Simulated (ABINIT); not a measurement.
**Beyond one shot: Ba2SrWO6 (R-3)**

Wanted: G0W0 and self-consistent gaps of Ba2SrWO6 (R-3), with the cost of the cycles.

Main program and level: ABINIT 10.8.3; PBEsol and many-body steps on it, plane waves.

**1. The structure**

Symmetry: R-3, No. 148, trigonal system. Conventional cell: a = 6.218 Å, b = 6.218 Å, c = 14.905 Å, α = 90.00°, β = 90.00°, γ = 120.00°. Ba has 12 O at 2.75 to 3.50 Å nearest. Nearest to Sr lie 6 O at 2.46 Å. Nearest to W lie 6 O at 1.97 Å. Nearest to O lie 1 W at 1.97 Å and 1 Sr at 2.46 Å and 4 Ba at 2.75 to 3.50 Å. Farther neighbours and most contacts between anions are not listed.

The cell and positions are those that the Materials Project relaxed with its own functionals (PBE, PBE+U or r2SCAN), kept fixed. Spin-orbit coupling is left out unless a step names it.

**2. Empty states on the mesh, 2×2×2 mesh, 212 bands**

This step: ABINIT 10.8.3; DFT, PBEsol, plane waves, norm-conserving pseudopotentials.

The sums over transitions need many empty states on a uniform mesh; this step solves for them.

run.abi

```
acell 3*1.0 Angstrom
rprim 
  3.108866162398 1.794904715713 4.968253647208
  -3.108866162398 1.794904715713 4.968253647208
  0.000000000000 -3.589809431492 4.968253647184
ntypat 4
znucl 56 38 74 8
natom 10
typat 1 1 2 3 4 4 4 4 4 4
xred 
  0.746828000000 0.746828000000 0.746828000000
  0.253172000000 0.253172000000 0.253172000000
  0.000000000000 0.000000000000 0.000000000000
  0.500000000000 0.500000000000 0.500000000000
  0.782256000000 0.285898000000 0.660721000000
  0.714102000000 0.339279000000 0.217744000000
  0.285898000000 0.660721000000 0.782256000000
  0.660721000000 0.782256000000 0.285898000000
  0.339279000000 0.217744000000 0.714102000000
  0.217744000000 0.714102000000 0.339279000000
pp_dirpath "pseudos"
pseudos "Ba.upf, Sr.upf, W.upf, O.upf"
ecut 36
ngkpt 2 2 2
nshiftk 1
shiftk 0 0 0
kptopt 1
chksymbreak 0
iscf -2
irdden 1
istwfk *1
nband 212
nbdbuf 18
tolwfr 1e-09
nstep 60
prtvol 0
indata_prefix "in"
outdata_prefix "out"
tmpdata_prefix "tmp"
```

Launch:

```console
$ OMP_NUM_THREADS=1 mpirun -n 8 abinit run.abi > log
```

Numbers of over 12 decimals in the logs are rounded to 6 here.

What it wrote:

```text
.Version 10.8.3 of ABINIT. v10.8.2 released Aug 2026.

 Symmetries : space group R-3 (#148); Bravais hR (rhombohedral)
[... echo of the input left out ...]
== DATASET  1 ==================================================================
-   mpi_nproc: 8, omp_nthreads: 1 (-1 if OMP is not activated)
-    --> not optimal distribution: autoparal keyword recommended in input file <--

--- !DatasetInfo
iteration_state: {dtset: 1, }
dimensions: {natom: 10, nkpt: 4, mband: 212, nsppol: 1, nspinor: 1, nspden: 1, mpw: 11612, }
cutoff_energies: {ecut:  36.0, pawecutdg:  -1.0, }
[...]
1.99350    2.00054    2.00500    2.01169    2.01169    2.02672    2.03690    2.03690
   2.06359    2.06359    2.10345    2.10594    2.10599    2.10834    2.10845    2.11456
   2.13344    2.13410    2.13665    2.13955
 prteigrs : prtvol=0 or 1, do not print more k-points.

== END DATASET(S) ==============================================================
================================================================================

 -outvars: echo values of variables after computation  --------
            nband         212
             nkpt           4
          spgroup         148
 [... the other variables as echoed above ...]

 Calculation completed.
```

The job ended after 4.7 min (8 MPI ranks of Arm Neoverse V2, shared host; peak memory 0.82 GiB).

This step gave:

```
gap                                                           : 2.840 eV
k of the valence top                                          : 0.5, 0.5, 0
k of the conduction bottom                                    : 0.5, 0.5, 0
least direct gap                                              : 2.840 eV
k points computed                                             : 4
lowest point of the top converged band, above the valence top : 48.23 eV
```

On this mesh the gap is 2.840 eV.

The density comes from a self-consistent run that is not shown.

**3. Screening, 2×2×2 mesh, 194 bands, screening to 130.6 eV**

The RPA dielectric matrix is built and inverted for each q.

This step: RPA screening on PBEsol, plane waves, norm-conserving pseudopotentials.

Changes to run.abi since step 2:

```diff
@@ -28,10 +28,11 @@
 chksymbreak 0
-iscf -2
-irdden 1
 istwfk *1
-nband 212
-nbdbuf 18
-tolwfr 1e-09
-nstep 60
-prtvol 0
+occopt 1
+irdwfk 1
+optdriver 3
+nband 194
+ecuteps 4.8
+inclvkb 2
+awtr 1
+symchi 1
 indata_prefix "in"
```

What it wrote:

```text
.Version 10.8.3 of ABINIT. v10.8.2 released Aug 2026.

 Symmetries : space group R-3 (#148); Bravais hR (rhombohedral)
[... echo of the input left out ...]
== DATASET  1 ==================================================================
-   mpi_nproc: 8, omp_nthreads: 1 (-1 if OMP is not activated)

--- !DatasetInfo
iteration_state: {dtset: 1, }
dimensions: {natom: 10, nkpt: 4, mband: 194, nsppol: 1, nspinor: 1, nspden: 1, mpw: 11612, }
cutoff_energies: {ecut:  36.0, pawecutdg:  -1.0, }
electrons: {nelect:   8.00000000E+01, charge:   0.00000000E+00, occopt:   1.00000000E+00, tsmear:   1.00000000E-02, }

 SCREENING: Calculation of the susceptibility and dielectric matrices

 Based on a program developped by R.W. Godby, V. Olevano, G. Onida, and L. Reining.
 Incorporated in ABINIT by V. Olevano, G.-M. Rignanese, and M. Torrent.
.Using double precision arithmetic ; gwpc =  8

[... cell and pseudopotentials left out ...]
--------------------------------------------------------------------------------

 ==== K-mesh for the wavefunctions ====
 Number of points in the irreducible wedge :     4
[... list of points left out ...]
 Together with  6 symmetry operations and time-reversal symmetry
 yields     8 points in the full Brillouin Zone.

 ==== Q-mesh for the screening function ====
 Number of points in the irreducible wedge :     4
[... list of points left out ...]
 Together with  6 symmetry operations and time-reversal symmetry
 yields     8 points in the full Brillouin Zone.

 setmesh: FFT mesh size selected  =    45x   45x   45
          total number of points  =        91125

 vcoul_init : cutoff-mode = AUXILIARY_FUNCTION
 q-points for optical limit:   1
     1)      0.000010    0.000020    0.000030

- screening: taking advantage of time-reversal symmetry
- Maximum band index for partially occupied states nbvw = 40
- Remaining bands to be divided among processors   nbcw = 154
- Number of bands treated by each node ~19

 Number of electrons calculated from density =   80.0000; Expected =   80.0000
 average of density, n =  0.071268
 r_s =    1.4963
 omega_plasma =   25.7515 [eV]

 calculating chi0 at frequencies [eV] :
  1    0.000000E+00    0.000000E+00
  2    0.000000E+00    2.575153E+01

--------------------------------------------------------------------------------
  q-point number  1        q = ( 0.000000, 0.000000, 0.000000) [r.l.u.]
--------------------------------------------------------------------------------
[... chi0 elements left out ...]
 For q-point:  0.000010 0.000020 0.000030
  dielectric constant =   4.5335
  dielectric constant without local fields =   5.4024

  Average fulfillment of the sum rule on Im[epsilon] for q-point    1 :     62.76  [%]
[... wings left out ...]
  q-point number  2        q = ( 0.500000, 0.000000, 0.000000) [r.l.u.]
--------------------------------------------------------------------------------
[... chi0 elements left out ...]
  Average fulfillment of the sum rule on Im[epsilon] for q-point    2 :     68.73  [%]

 [... 2 further q-points ...]
```

It took 3.2 min on 8 MPI ranks; peak memory 5.4 GiB; 23 min of CPU time.

This step gave:

```
ε∞ with local fields, on this mesh, along the program's q direction : 4.534
the same without local fields                                       : 5.402
plasma frequency                                                    : 25.75 eV
plane waves in the screening matrix                                 : 543
```

Local fields lower ε∞ by 16 %. On a Γ-centred mesh this coarse the value itself is usually too large, while a short band sum pulls it down.

**4. G0W0**

The self-energy is evaluated for the states that the input lists, and the levels follow from it, in one-shot runs by the linearised quasiparticle equation.

This step: G0W0 on PBEsol, plane waves, norm-conserving pseudopotentials.

Changes to run.abi since step 3:

```diff
@@ -31,8 +31,17 @@
 irdwfk 1
-optdriver 3
+optdriver 4
 nband 194
+gwcalctyp 0
+ecutsigx 36
+symsigma 1
+nkptgw 2
+kptgw 
+  0.5000000000 0.5000000000 0.0000000000
+  0.0000000000 0.0000000000 0.0000000000
+bdgw 
+  39 42
+  38 43
 ecuteps 4.8
-inclvkb 2
-awtr 1
-symchi 1
+irdscr 1
+ppmodel 1
 indata_prefix "in"
```

What it wrote:

```text
.Version 10.8.3 of ABINIT. v10.8.2 released Aug 2026.

 Symmetries : space group R-3 (#148); Bravais hR (rhombohedral)
[... echo of the input left out ...]
== DATASET  1 ==================================================================
-   mpi_nproc: 8, omp_nthreads: 1 (-1 if OMP is not activated)

--- !DatasetInfo
iteration_state: {dtset: 1, }
dimensions: {natom: 10, nkpt: 4, mband: 194, nsppol: 1, nspinor: 1, nspden: 1, mpw: 11612, }
cutoff_energies: {ecut:  36.0, pawecutdg:  -1.0, }
electrons: {nelect:   8.00000000E+01, charge:   0.00000000E+00, occopt:   1.00000000E+00, tsmear:   1.00000000E-02, }

 SIGMA: Calculation of the GW corrections

 Based on a program developped by R.W. Godby, V. Olevano, G. Onida, and L. Reining.
 Incorporated in ABINIT by V. Olevano, G.-M. Rignanese, and M. Torrent.
.Using double precision arithmetic ; gwpc =  8

[... cell and pseudopotentials left out ...]
--------------------------------------------------------------------------------

 ==== K-mesh for the wavefunctions ====
 Number of points in the irreducible wedge :     4
[... list of points left out ...]
 Together with  6 symmetry operations and time-reversal symmetry
 yields     8 points in the full Brillouin Zone.

 ==== Q-mesh for screening function ====
 Number of points in the irreducible wedge :     4
[... list of points left out ...]
 Together with  6 symmetry operations and time-reversal symmetry
 yields     8 points in the full Brillouin Zone.

 vcoul_init : cutoff-mode = AUXILIARY_FUNCTION
 q-points for optical limit:   1
     1)      0.000010    0.000020    0.000030
 setmesh: FFT mesh size selected  =    64x   64x   64
          total number of points  =       262144

 Number of electrons calculated from density =   80.0000; Expected =   80.0000
 average of density, n =  0.071268
 r_s =    1.4963
 omega_plasma =   25.7515 [eV]

 === KS Band Gaps ===
  >>>> For spin  1
   Minimum direct gap =   2.8401 [eV], located at k-point      :   0.5000  0.5000  0.0000
   Fundamental gap    =   2.8401 [eV], Top of valence bands at :   0.5000  0.5000  0.0000
                                       Bottom of conduction at :   0.5000  0.5000  0.0000
 SIGMA fundamental parameters:
 PLASMON POLE MODEL  1
 number of plane-waves for SigmaX                11581
 number of plane-waves for SigmaC and W            543
 number of plane-waves for wavefunctions         11581
 number of bands                                   194
 number of independent spin polarizations            1
 number of spinorial components                      1
 number of k-points in IBZ                           4
 number of q-points in IBZ                           4
 number of symmetry operations                       6
 number of k-points in BZ                            8
 number of q-points in BZ                            8
 number of frequencies for dSigma/dE                 9
 frequency step for dSigma/dE [eV]                0.25
 number of omega for Sigma on real axis              0
 max omega for Sigma on real axis  [eV]           0.00
 zcut for avoiding poles [eV]                     0.10

 EPSILON^-1 parameters (SCR file):
 dimension of the eps^-1 matrix on file            543
 dimension of the eps^-1 matrix used               543
 number of plane-waves for wavefunctions         11581
 number of bands                                   194
 number of q-points in IBZ                           4
 number of frequencies                               2
 number of real frequencies                          1
 number of imag frequencies                          1

 matrix elements of self-energy operator (all in [eV])

 Perturbative Calculation

--- !SelfEnergy_ee
iteration_state: {dtset: 1, }
kpoint     : [   0.500,    0.500,    0.000, ]
spin       : 1
KS_gap     :    2.840
QP_gap     :    4.512
Delta_QP_KS:    1.672
data: !SigmaeeData |
     Band     E0 <VxcDFT>   SigX SigC(E0)      Z dSigC/dE  Sig(E)    E-E0       E
       39   4.911 -19.480 -24.188   4.663   0.779  -0.284 -19.515  -0.034   4.877
       40   5.291 -19.062 -23.685   4.665   0.771  -0.298 -19.030   0.032   5.323
       41   8.131 -15.245  -9.765  -3.407   0.822  -0.217 -13.542   1.704   9.835
       42   9.023 -17.856 -12.278  -3.152   0.802  -0.247 -15.911   1.945  10.969

--- !SelfEnergy_ee
iteration_state: {dtset: 1, }
kpoint     : [   0.000,    0.000,    0.000, ]
spin       : 1
KS_gap     :    3.329
QP_gap     :    5.050
Delta_QP_KS:    1.721
data: !SigmaeeData |
     Band     E0 <VxcDFT>   SigX SigC(E0)      Z dSigC/dE  Sig(E)    E-E0       E
       38   5.089 -18.559 -23.170   4.601   0.772  -0.296 -18.566  -0.008   5.081
       39   5.089 -18.559 -23.170   4.601   0.772  -0.296 -18.566  -0.008   5.081
       40   5.121 -18.869 -23.578   4.726   0.770  -0.299 -18.856   0.013   5.134
       41   8.449 -16.074 -10.878  -3.067   0.814  -0.228 -14.340   1.734  10.184
       42   8.495 -16.216 -10.905  -3.135   0.815  -0.228 -14.444   1.772  10.267
       43   8.495 -16.216 -10.905  -3.135   0.815  -0.228 -14.444   1.772  10.267

== END DATASET(S) ==============================================================
================================================================================

 -outvars: echo values of variables after computation  --------
           etotal      0.0000000000E+00
            nband         194
             nkpt           4
          spgroup         148
 [... the other variables as echoed above ...]

 Calculation completed.
```

Wall time 32 s (8 MPI ranks); peak memory 2.8 GiB.

Numbers from this step:

* G0W0 gap on the points computed: 4.512 eV
* starting gap on the mesh: 2.840 eV
* k of the valence top: 0.5, 0.5, 0
* k of the conduction bottom: 0.5, 0.5, 0
* Z at the valence top: 0.771
* Z at the conduction bottom: 0.822
* least direct G0W0 gap on the computed points: 4.512 eV

The gap on the mesh goes from 2.84 eV to 4.51 eV, a correction of +1.67 eV.

**5. evGW0, cycle 1**

This step: evGW0 on PBEsol, plane waves, norm-conserving pseudopotentials.

Changes to run.abi since step 4:

```diff
@@ -33,12 +33,16 @@
 nband 194
-gwcalctyp 0
+gwcalctyp 10
 ecutsigx 36
 symsigma 1
-nkptgw 2
+nkptgw 4
 kptgw 
+  0.0000000000 0.0000000000 0.0000000000
+  0.5000000000 0.0000000000 0.0000000000
   0.5000000000 0.5000000000 0.0000000000
-  0.0000000000 0.0000000000 0.0000000000
+  0.5000000000 0.5000000000 0.5000000000
 bdgw 
-  39 42
-  38 43
+  23 49
+  23 49
+  23 49
+  23 49
 ecuteps 4.8
```

What it wrote:

```text
.Version 10.8.3 of ABINIT. v10.8.2 released Aug 2026.

 Symmetries : space group R-3 (#148); Bravais hR (rhombohedral)
[... echo of the input left out ...]
== DATASET  1 ==================================================================
-   mpi_nproc: 8, omp_nthreads: 1 (-1 if OMP is not activated)

--- !DatasetInfo
iteration_state: {dtset: 1, }
dimensions: {natom: 10, nkpt: 4, mband: 194, nsppol: 1, nspinor: 1, nspden: 1, mpw: 11612, }
cutoff_energies: {ecut:  36.0, pawecutdg:  -1.0, }
electrons: {nelect:   8.00000000E+01, charge:   0.00000000E+00, occopt:   1.00000000E+00, tsmear:   1.00000000E-02, }

 SIGMA: Calculation of the GW corrections

 Based on a program developped by R.W. Godby, V. Olevano, G. Onida, and L. Reining.
 Incorporated in ABINIT by V. Olevano, G.-M. Rignanese, and M. Torrent.
.Using double precision arithmetic ; gwpc =  8

[... cell and pseudopotentials left out ...]
--------------------------------------------------------------------------------

 ==== K-mesh for the wavefunctions ====
 Number of points in the irreducible wedge :     4
[... list of points left out ...]
 Together with  6 symmetry operations and time-reversal symmetry
 yields     8 points in the full Brillouin Zone.

 ==== Q-mesh for screening function ====
 Number of points in the irreducible wedge :     4
[... list of points left out ...]
 Together with  6 symmetry operations and time-reversal symmetry
 yields     8 points in the full Brillouin Zone.

 vcoul_init : cutoff-mode = AUXILIARY_FUNCTION
 q-points for optical limit:   1
     1)      0.000010    0.000020    0.000030
 setmesh: FFT mesh size selected  =    64x   64x   64
          total number of points  =       262144

 Number of electrons calculated from density =   80.0000; Expected =   80.0000
[...]
--- !SelfEnergy_ee
iteration_state: {dtset: 1, }
kpoint     : [   0.500,    0.500,    0.000, ]
spin       : 1
KS_gap     :    2.840
QP_gap     :    4.512
Delta_QP_KS:    1.672
data: !SigmaeeData |
     Band     E_DFT   <VxcDFT>   E(N-1)  <Hhartree>   SigX  SigC[E(N-1)]    Z     dSigC/dE  Sig[E(N)]  DeltaE  E(N)_pert E(N)_diago
[...]
--- !SelfEnergy_ee
iteration_state: {dtset: 1, }
kpoint     : [   0.500,    0.500,    0.500, ]
spin       : 1
KS_gap     :    3.680
QP_gap     :    5.525
Delta_QP_KS:    1.845
data: !SigmaeeData |
     Band     E_DFT   <VxcDFT>   E(N-1)  <Hhartree>   SigX  SigC[E(N-1)]    Z     dSigC/dE  Sig[E(N)]  DeltaE  E(N)_pert E(N)_diago
[...]
48    11.624   -11.399    11.624    23.022    -6.153    -3.675     0.843    -0.187   -10.075     1.324    12.947    13.194
       49    12.094   -10.943    12.094    23.037    -5.758    -3.696     0.846    -0.182    -9.684     1.259    13.353    13.583

 New Fermi energy :        2.855020E-01 Ha ,    7.768906E+00 eV

 === QP Band Gaps ===
  >>>> For spin  1
   Minimum direct gap =   4.8725 [eV], located at k-point      :   0.5000  0.5000  0.0000
   Fundamental gap    =   4.8725 [eV], Top of valence bands at :   0.5000  0.5000  0.0000
                                       Bottom of conduction at :   0.5000  0.5000  0.0000

 writing QP data on file : out_QPS

 Convergence of QP corrections
 >>>>> For spin  1 <<<<<
.  kptgw no:  1; Maximum DeltaE = (   0.000   0.000) for band index: 20
.  kptgw no:  2; Maximum DeltaE = (   1.273   0.000) for band index: 21
.  kptgw no:  3; Maximum DeltaE = (   1.417  -0.001) for band index: 21
.  kptgw no:  4; Maximum DeltaE = (   1.594  -0.000) for band index: 21

== END DATASET(S) ==============================================================
================================================================================

 -outvars: echo values of variables after computation  --------
           etotal      0.0000000000E+00
            nband         194
             nkpt           4
          spgroup         148
 [... the other variables as echoed above ...]

 Calculation completed.
```

It took 5.5 min on 8 MPI ranks; peak memory 6.4 GiB; 39 min of CPU time.

Numbers from this step:

```yaml
quasiparticle_gap_on_the_mesh: 4.872 eV
gap_of_the_density_functional_on_the_mesh: 2.840 eV
k_of_the_valence_top: 0.5, 0.5, 0
k_of_the_conduction_bottom: 0.5, 0.5, 0
z_at_the_valence_top: 0.771
z_at_the_conduction_bottom: 0.822
least_direct_quasiparticle_gap_on_the_computed_points: 4.872 eV
```

Against G0W0 in ABINIT (2×2×2 mesh, 194 bands, screening to 130.6 eV, Godby-Needs plasmon pole), the gap moves by +0.360 eV. This first cycle still uses the starting levels; it takes the full correction, at all points of the mesh, and its linearised value is 4.512 eV.

**6. evGW0, cycle 2**

The corrected levels of the last cycle go back in.

Changes to run.abi since step 5:

```diff
@@ -50,2 +50,3 @@
 ppmodel 1
+irdqps 1
 indata_prefix "in"
```

What it wrote:

```text
.Version 10.8.3 of ABINIT. v10.8.2 released Aug 2026.

 Symmetries : space group R-3 (#148); Bravais hR (rhombohedral)
[... echo of the input left out ...]
== DATASET  1 ==================================================================
-   mpi_nproc: 8, omp_nthreads: 1 (-1 if OMP is not activated)

--- !DatasetInfo
iteration_state: {dtset: 1, }
dimensions: {natom: 10, nkpt: 4, mband: 194, nsppol: 1, nspinor: 1, nspden: 1, mpw: 11612, }
cutoff_energies: {ecut:  36.0, pawecutdg:  -1.0, }
[...]
.  kptgw no:  2; Maximum DeltaE = (  -0.118  -0.000) for band index: 21
.  kptgw no:  3; Maximum DeltaE = (   0.045   0.003) for band index: 27
.  kptgw no:  4; Maximum DeltaE = (  -0.188  -0.000) for band index: 21

== END DATASET(S) ==============================================================
================================================================================

 -outvars: echo values of variables after computation  --------
           etotal      0.0000000000E+00
            nband         194
             nkpt           4
          spgroup         148
 [... the other variables as echoed above ...]

 Calculation completed.
```

The job ended after 4.8 min (8 MPI ranks; peak memory 6.4 GiB; 34 min of CPU time).

Numbers from this step:

```
quasiparticle gap on the mesh                         : 4.735 eV
gap of the density functional on the mesh             : 2.840 eV
k of the valence top                                  : 0.5, 0.5, 0
k of the conduction bottom                            : 0.5, 0.5, 0
least direct quasiparticle gap on the computed points : 4.735 eV
```

Against the cycle before, the gap moves by −0.137 eV.

[end of part 1 of 3]

[Paths, hosts, dates, memory and timing lines, banners, echoed tables and standing remarks are left out of the program output.]

[Logs are printed without paths, hosts, clocks, repeated set-up lines and the standing remarks that a program may print on its own settings, such as how far it seeks lower states.]

[Runs of the session that timed out or met a known fault of the program may be left out.]

[Hosts, paths, dates, database ids (printed as entryN), source tags and the programs' standing remarks are cut or masked in the printed files.]

[G0W0 gaps are taken among the corrected bands and points alone; a level outside them can change the order at an edge.]

[Where the unnamed code stands beside ABINIT at settings called matched, ABINIT's density can come from a denser mesh and the files from another edition; pairs whose starting gaps differed by over 0.03 eV were left out, so agreement reads better than it is.]
